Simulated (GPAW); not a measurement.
**Dielectric function and optical constants of BaF2 (Frankdicksonite)**

Wanted: where BaF2 (Frankdicksonite) starts to absorb, how strongly, and its refractive index.

Calculated with GPAW 26.7.0; DFT, PBE, plane-wave PAW (GPAW data sets), scalar-relativistic, RPA, optical limit.

Report form: the programs' logs are mostly left out.

## 1. The structure

It takes space group Fm-3m (No. 225, cubic). The conventional cell has a = 6.200 Å, b = 6.200 Å, c = 6.200 Å, α = 90.00°, β = 90.00°, γ = 90.00°. Ba has 8 F at 2.68 Å nearest. Nearest to F lie 4 Ba at 2.68 Å. Farther neighbours and most contacts between anions are not listed.

## 2. Ground state

The self-consistent density comes first; it also tells whether there is a gap, which decides the occupations and the need for a Drude term.

This step: DFT, PBE, plane-wave PAW (GPAW data sets), scalar-relativistic, ground state (GPAW 26.7.0).

The input, gs.py:

```python
from ase import Atoms
from ase.dft.bandgap import bandgap
from gpaw import GPAW, PW, FermiDirac

atoms = Atoms(['Ba', 'F', 'F'],
              cell=[[0.000000000000, 3.100050000000, 3.100050000000],
                    [3.100050000000, 0.000000000000, 3.100050000000],
                    [3.100050000000, 3.100050000000, 0.000000000000]],
              scaled_positions=[[0.000000000000, 0.000000000000, 0.000000000000],
                                [0.750000000000, 0.750000000000, 0.750000000000],
                                [0.250000000000, 0.250000000000, 0.250000000000]],
              pbc=[True, True, True])
atoms.calc = GPAW(mode=PW(500), xc='PBE', kpts={'size': (6, 6, 6), 'gamma': True},
                  occupations=FermiDirac(0.05), maxiter=150, txt='gs.txt')
print('energy (eV)', atoms.get_potential_energy())
print('Fermi level (eV)', atoms.calc.get_fermi_level())
print('valence electrons', atoms.calc.get_number_of_electrons())
print('gap (eV)', bandgap(atoms.calc, output=None)[0])
print('direct gap (eV)', bandgap(atoms.calc, direct=True, output=None)[0])
atoms.calc.write('gs.gpw')
```

Started as:

```sh
$ OMP_NUM_THREADS=1 python gs.py
```

Elapsed: 6.2 s, on 1 thread of Arm Neoverse V2, shared host; peak memory 0.14 GiB.

Numbers from this step:

| Item | Value |
| --- | --- |
| energy | -16.80 eV |
| Fermi energy | 4.036 eV |
| gap on the k-mesh | 6.796 eV |
| direct gap on the mesh | 6.861 eV |
| electrons | 24 |

There is a gap, 6.80 eV on this mesh (points off the mesh can give less), so no carriers' term is needed.

## 3. Bands for the response

The response needs many more empty bands than the density does.

This step: DFT, PBE, plane-wave PAW (GPAW data sets), scalar-relativistic, bands at fixed density (GPAW 26.7.0).

The input, nscf.py:

```python
from ase.dft.bandgap import bandgap
from gpaw import GPAW, FermiDirac

calc = GPAW('gs.gpw').fixed_density(kpts={'size': (8, 8, 8), 'gamma': True}, nbands=47, convergence={'bands': 41},
                                    occupations=FermiDirac(0.001), txt='nscf.txt')
print('gap (eV)', bandgap(calc, output=None)[0])
print('direct gap (eV)', bandgap(calc, direct=True, output=None)[0])
print('top band over the Fermi level (eV)', min(calc.get_eigenvalues(kpt=k)[40] for k in range(len(calc.get_ibz_k_points()))) - calc.get_fermi_level())
calc.write('full.gpw', mode='all')
```

Started as:

```sh
$ OMP_NUM_THREADS=1 python nscf.py
```

The job ended after 43 s (1 thread; peak memory 0.19 GiB).

Numbers from this step:

| Quantity | Value |
| --- | --- |
| gap on the k-mesh | 6.783 eV |

## 4. Dielectric function, RPA

Local fields let the induced charge screen the field inside the cell, which as a rule lowers ε, most along directions where the density is uneven.

This step: DFT, PBE, plane-wave PAW (GPAW data sets), scalar-relativistic, RPA, optical limit (GPAW 26.7.0).

The input, df.py:

```python
from gpaw.response.df import DielectricFunction

df = DielectricFunction('full.gpw', frequencies={'type': 'nonlinear', 'domega0': 0.03, 'omega2': 8},
                        ecut=50,
                        eta=0.15,
                        nbands=41,
                        txt='df.txt')
for direction in ['x']:
    df.get_dielectric_function(xc='RPA', direction=direction, filename=f'df_{direction}.csv')
```

Started as:

```sh
$ OMP_NUM_THREADS=1 python df.py
```

Wall time 7.6 s (1 thread); peak memory 0.3 GiB.

Numbers from this step:

```
electronic dielectric constant ε∞, mean over x, y and z (by symmetry where fewer were run) : 2.242
main peak of Im epsilon, first axis                                                        : 9.799 eV
```

The Im ε, E ∥ x has structure finer than the step of the table below, so its rows give means over 0.25 eV, whole bins alone (the curve runs from 0 to 14.0 eV). Peaks (eV: height): 9.820: 3.79, 11.944: 2.38.

Values under the direct gap are tails of Lorentzian lines. The Im ε, E ∥ x by photon energy; means over each step:

| photon energy (eV) | Im ε, E ∥ x |
| --- | --- |
| 0.25 | 6.3e-4 |
| 0.50 | 0.00126 |
| 0.75 | 0.00189 |
| 1.00 | 0.00255 |
| 1.25 | 0.00322 |
| 1.50 | 0.00392 |
| 1.75 | 0.00464 |
| 2.00 | 0.00541 |
| 2.25 | 0.00622 |
| 2.50 | 0.00709 |
| 2.75 | 0.00802 |
| 3.00 | 0.00903 |
| 3.25 | 0.0101 |
| 3.50 | 0.0114 |
| 3.75 | 0.0127 |
| 4.00 | 0.0142 |
| 4.25 | 0.0160 |
| 4.50 | 0.0180 |
| 4.75 | 0.0203 |
| 5.00 | 0.0230 |
| 5.25 | 0.0263 |
| 5.50 | 0.0304 |
| 5.75 | 0.0357 |
| 6.00 | 0.0428 |
| 6.25 | 0.0534 |
| 6.50 | 0.0721 |
| 6.75 | 0.118 |
| 7.00 | 0.205 |
| 7.25 | 0.402 |
| 7.50 | 0.422 |
| 7.75 | 0.639 |
| 8.00 | 0.836 |
| 8.25 | 0.916 |
| 8.50 | 1.02 |
| 8.75 | 1.24 |
| 9.00 | 1.61 |
| 9.25 | 2.16 |
| 9.50 | 3.09 |
| 9.75 | 3.65 |
| 10.00 | 3.30 |
| 10.25 | 3.00 |
| 10.50 | 2.99 |
| 10.75 | 2.60 |
| 11.00 | 1.98 |
| 11.25 | 1.64 |
| 11.50 | 1.64 |
| 11.75 | 2.16 |
| 12.00 | 2.26 |
| 12.25 | 1.68 |
| 12.50 | 1.30 |
| 12.75 | 0.959 |
| 13.00 | 0.611 |
| 13.25 | 0.513 |
| 13.50 | 0.390 |
| 13.75 | 0.428 |

Table of Re ε, E ∥ x by photon energy:

| photon energy (eV) | Re ε, E ∥ x |
| --- | --- |
| 0.0 | 2.24 |
| 0.5 | 2.24 |
| 1.0 | 2.25 |
| 1.5 | 2.26 |
| 2.0 | 2.28 |
| 2.5 | 2.30 |
| 3.0 | 2.32 |
| 3.5 | 2.36 |
| 4.0 | 2.40 |
| 4.5 | 2.45 |
| 5.0 | 2.52 |
| 5.5 | 2.61 |
| 6.0 | 2.73 |
| 6.5 | 2.90 |
| 7.0 | 3.18 |
| 7.5 | 3.31 |
| 8.0 | 3.39 |
| 8.5 | 3.52 |
| 9.0 | 3.79 |
| 9.5 | 3.62 |
| 10.0 | 1.84 |
| 10.5 | 1.36 |
| 11.0 | 0.691 |
| 11.5 | 1.30 |
| 12.0 | 0.559 |
| 12.5 | 0.244 |
| 13.0 | 0.488 |
| 13.5 | 0.967 |

The loss function −Im 1/ε at q → 0, E ∥ x has structure finer than the step of the table below, so its rows give means over 0.5 eV, whole bins alone (the curve runs from 0 to 14.0 eV). Peaks (eV: height): 11.18: 0.476, 12.92: 1.15.

Values under the direct gap are tails of Lorentzian lines. Table of loss function −Im 1/ε at q → 0, E ∥ x by energy loss; means over each step:

| energy loss (eV) | loss function −Im 1/ε at q → 0, E ∥ x |
| --- | --- |
| 0.5 | 2.5e-4 |
| 1.0 | 5.0e-4 |
| 1.5 | 7.7e-4 |
| 2.0 | 0.00104 |
| 2.5 | 0.00134 |
| 3.0 | 0.00167 |
| 3.5 | 0.00204 |
| 4.0 | 0.00247 |
| 4.5 | 0.00298 |
| 5.0 | 0.00363 |
| 5.5 | 0.00448 |
| 6.0 | 0.00579 |
| 6.5 | 0.00882 |
| 7.0 | 0.0220 |
| 7.5 | 0.0407 |
| 8.0 | 0.0653 |
| 8.5 | 0.0740 |
| 9.0 | 0.0897 |
| 9.5 | 0.132 |
| 10.0 | 0.225 |
| 10.5 | 0.290 |
| 11.0 | 0.441 |
| 11.5 | 0.384 |
| 12.0 | 0.430 |
| 12.5 | 0.757 |
| 13.0 | 0.919 |
| 13.5 | 0.387 |

Table of refractive index n and extinction k by photon energy:

| photon energy (eV) | n | k |
| --- | --- | --- |
| 0.0 | 1.50 | 0 |
| 0.5 | 1.50 | 4.2e-4 |
| 1.0 | 1.50 | 8.5e-4 |
| 1.5 | 1.50 | 0.00130 |
| 2.0 | 1.51 | 0.00179 |
| 2.5 | 1.52 | 0.00234 |
| 3.0 | 1.52 | 0.00296 |
| 3.5 | 1.54 | 0.00370 |
| 4.0 | 1.55 | 0.00459 |
| 4.5 | 1.57 | 0.00572 |
| 5.0 | 1.59 | 0.00724 |
| 5.5 | 1.62 | 0.00941 |
| 6.0 | 1.65 | 0.0129 |
| 6.5 | 1.70 | 0.0208 |
| 7.0 | 1.78 | 0.0539 |
| 7.5 | 1.82 | 0.109 |
| 8.0 | 1.86 | 0.227 |
| 8.5 | 1.90 | 0.273 |
| 9.0 | 1.99 | 0.406 |
| 9.5 | 2.05 | 0.755 |
| 10.0 | 1.67 | 0.971 |
| 10.5 | 1.53 | 0.987 |
| 11.0 | 1.18 | 0.834 |
| 11.5 | 1.30 | 0.621 |
| 12.0 | 1.21 | 0.951 |
| 12.5 | 0.886 | 0.736 |
| 13.0 | 0.788 | 0.364 |
| 13.5 | 1.00 | 0.189 |

The Im ε, E ∥ x has structure finer than the step of the table below, so its rows give means over 0.5 eV, whole bins alone (the curve runs from 0 to 14.0 eV). Peaks (eV: height): without local fields 9.82: 4.19, 11.87: 2.59; with local fields 9.82: 3.79, 11.94: 2.38.

Values under the direct gap are tails of Lorentzian lines. Table of Im ε, E ∥ x by photon energy; means over each step:

| photon energy (eV) | without local fields | with local fields |
| --- | --- | --- |
| 0.5 | 0.00147 | 0.00126 |
| 1.0 | 0.00298 | 0.00255 |
| 1.5 | 0.00458 | 0.00392 |
| 2.0 | 0.00632 | 0.00542 |
| 2.5 | 0.00827 | 0.00710 |
| 3.0 | 0.0105 | 0.00904 |
| 3.5 | 0.0132 | 0.0114 |
| 4.0 | 0.0165 | 0.0143 |
| 4.5 | 0.0207 | 0.0180 |
| 5.0 | 0.0265 | 0.0231 |
| 5.5 | 0.0349 | 0.0306 |
| 6.0 | 0.0489 | 0.0433 |
| 6.5 | 0.0840 | 0.0754 |
| 7.0 | 0.249 | 0.228 |
| 7.5 | 0.503 | 0.460 |
| 8.0 | 0.899 | 0.817 |
| 8.5 | 1.16 | 1.03 |
| 9.0 | 1.81 | 1.61 |
| 9.5 | 3.30 | 3.05 |
| 10.0 | 3.71 | 3.35 |
| 10.5 | 3.27 | 2.93 |
| 11.0 | 2.21 | 2.01 |
| 11.5 | 1.94 | 1.73 |
| 12.0 | 2.28 | 2.16 |
| 12.5 | 1.32 | 1.30 |
| 13.0 | 0.685 | 0.654 |
| 13.5 | 0.450 | 0.413 |

Optical constants at common wavelengths, from n + ik = √ε:

| wavelength (nm) | n | k | R (%) | 1/α |
| --- | --- | --- | --- | --- |
| 800 | 1.50 | 0.001 | 4.1 | 47 µm |
| 633 | 1.51 | 0.002 | 4.1 | 29 µm |
| 532 | 1.51 | 0.002 | 4.2 | 20 µm |
| 450 | 1.52 | 0.003 | 4.3 | 14 µm |
| 405 | 1.53 | 0.003 | 4.3 | 11 µm |
| 308 | 1.55 | 0.005 | 4.7 | 5.3 µm |
| 248 | 1.59 | 0.007 | 5.2 | 2.7 µm |

Below the direct gap, k and the depth come from the tails of the Lorentzian lines, not from transitions.

## 5. What came out

```
electronic dielectric constant ε∞, mean over x, y and z (by symmetry where fewer were run) (RPA) : 2.24
main peak of Im epsilon, first axis                                                              : 9.80 eV
```

In words: At this level (PBE, RPA) BaF2 has ε∞ = 2.24 and n = 1.50 at 1550 nm, and Im ε peaks at 9.8 eV. On the mesh the gap is 6.78 eV and the least direct gap 6.86 eV, so on this mesh the band edges lie at different points. Local fields change the static value along x from 2.46 to 2.24 (-9 %). Distinct maxima of Im ε, read by a parabola through the highest points, lie at 9.80 eV (3.8) and 11.91 eV (2.4). Excitons and phonon-assisted transitions are missing; PBE gaps are as a rule too small, which pulls the onset down and ε∞ up. Spin-orbit coupling is left out although heavy atoms are present. The sum runs over mesh points, so small or evenly spaced maxima can still be ripples of the mesh. In this version of GPAW the matrix elements of the optical limit are incomplete, which can lower ε − 1 by up to a tenth where first-row anions or d states rule, and shift it by more in d metals.

[Machine, clock and banner lines and Python warnings are left out of the logs.]

[Logs are printed without paths, hosts, clocks, repeated set-up lines and the standing remarks that a program may print on its own settings, such as how far it seeks lower states.]

[Hosts, paths, dates, database ids (printed as entryN), source tags and the programs' standing remarks are cut or masked in the printed files.]
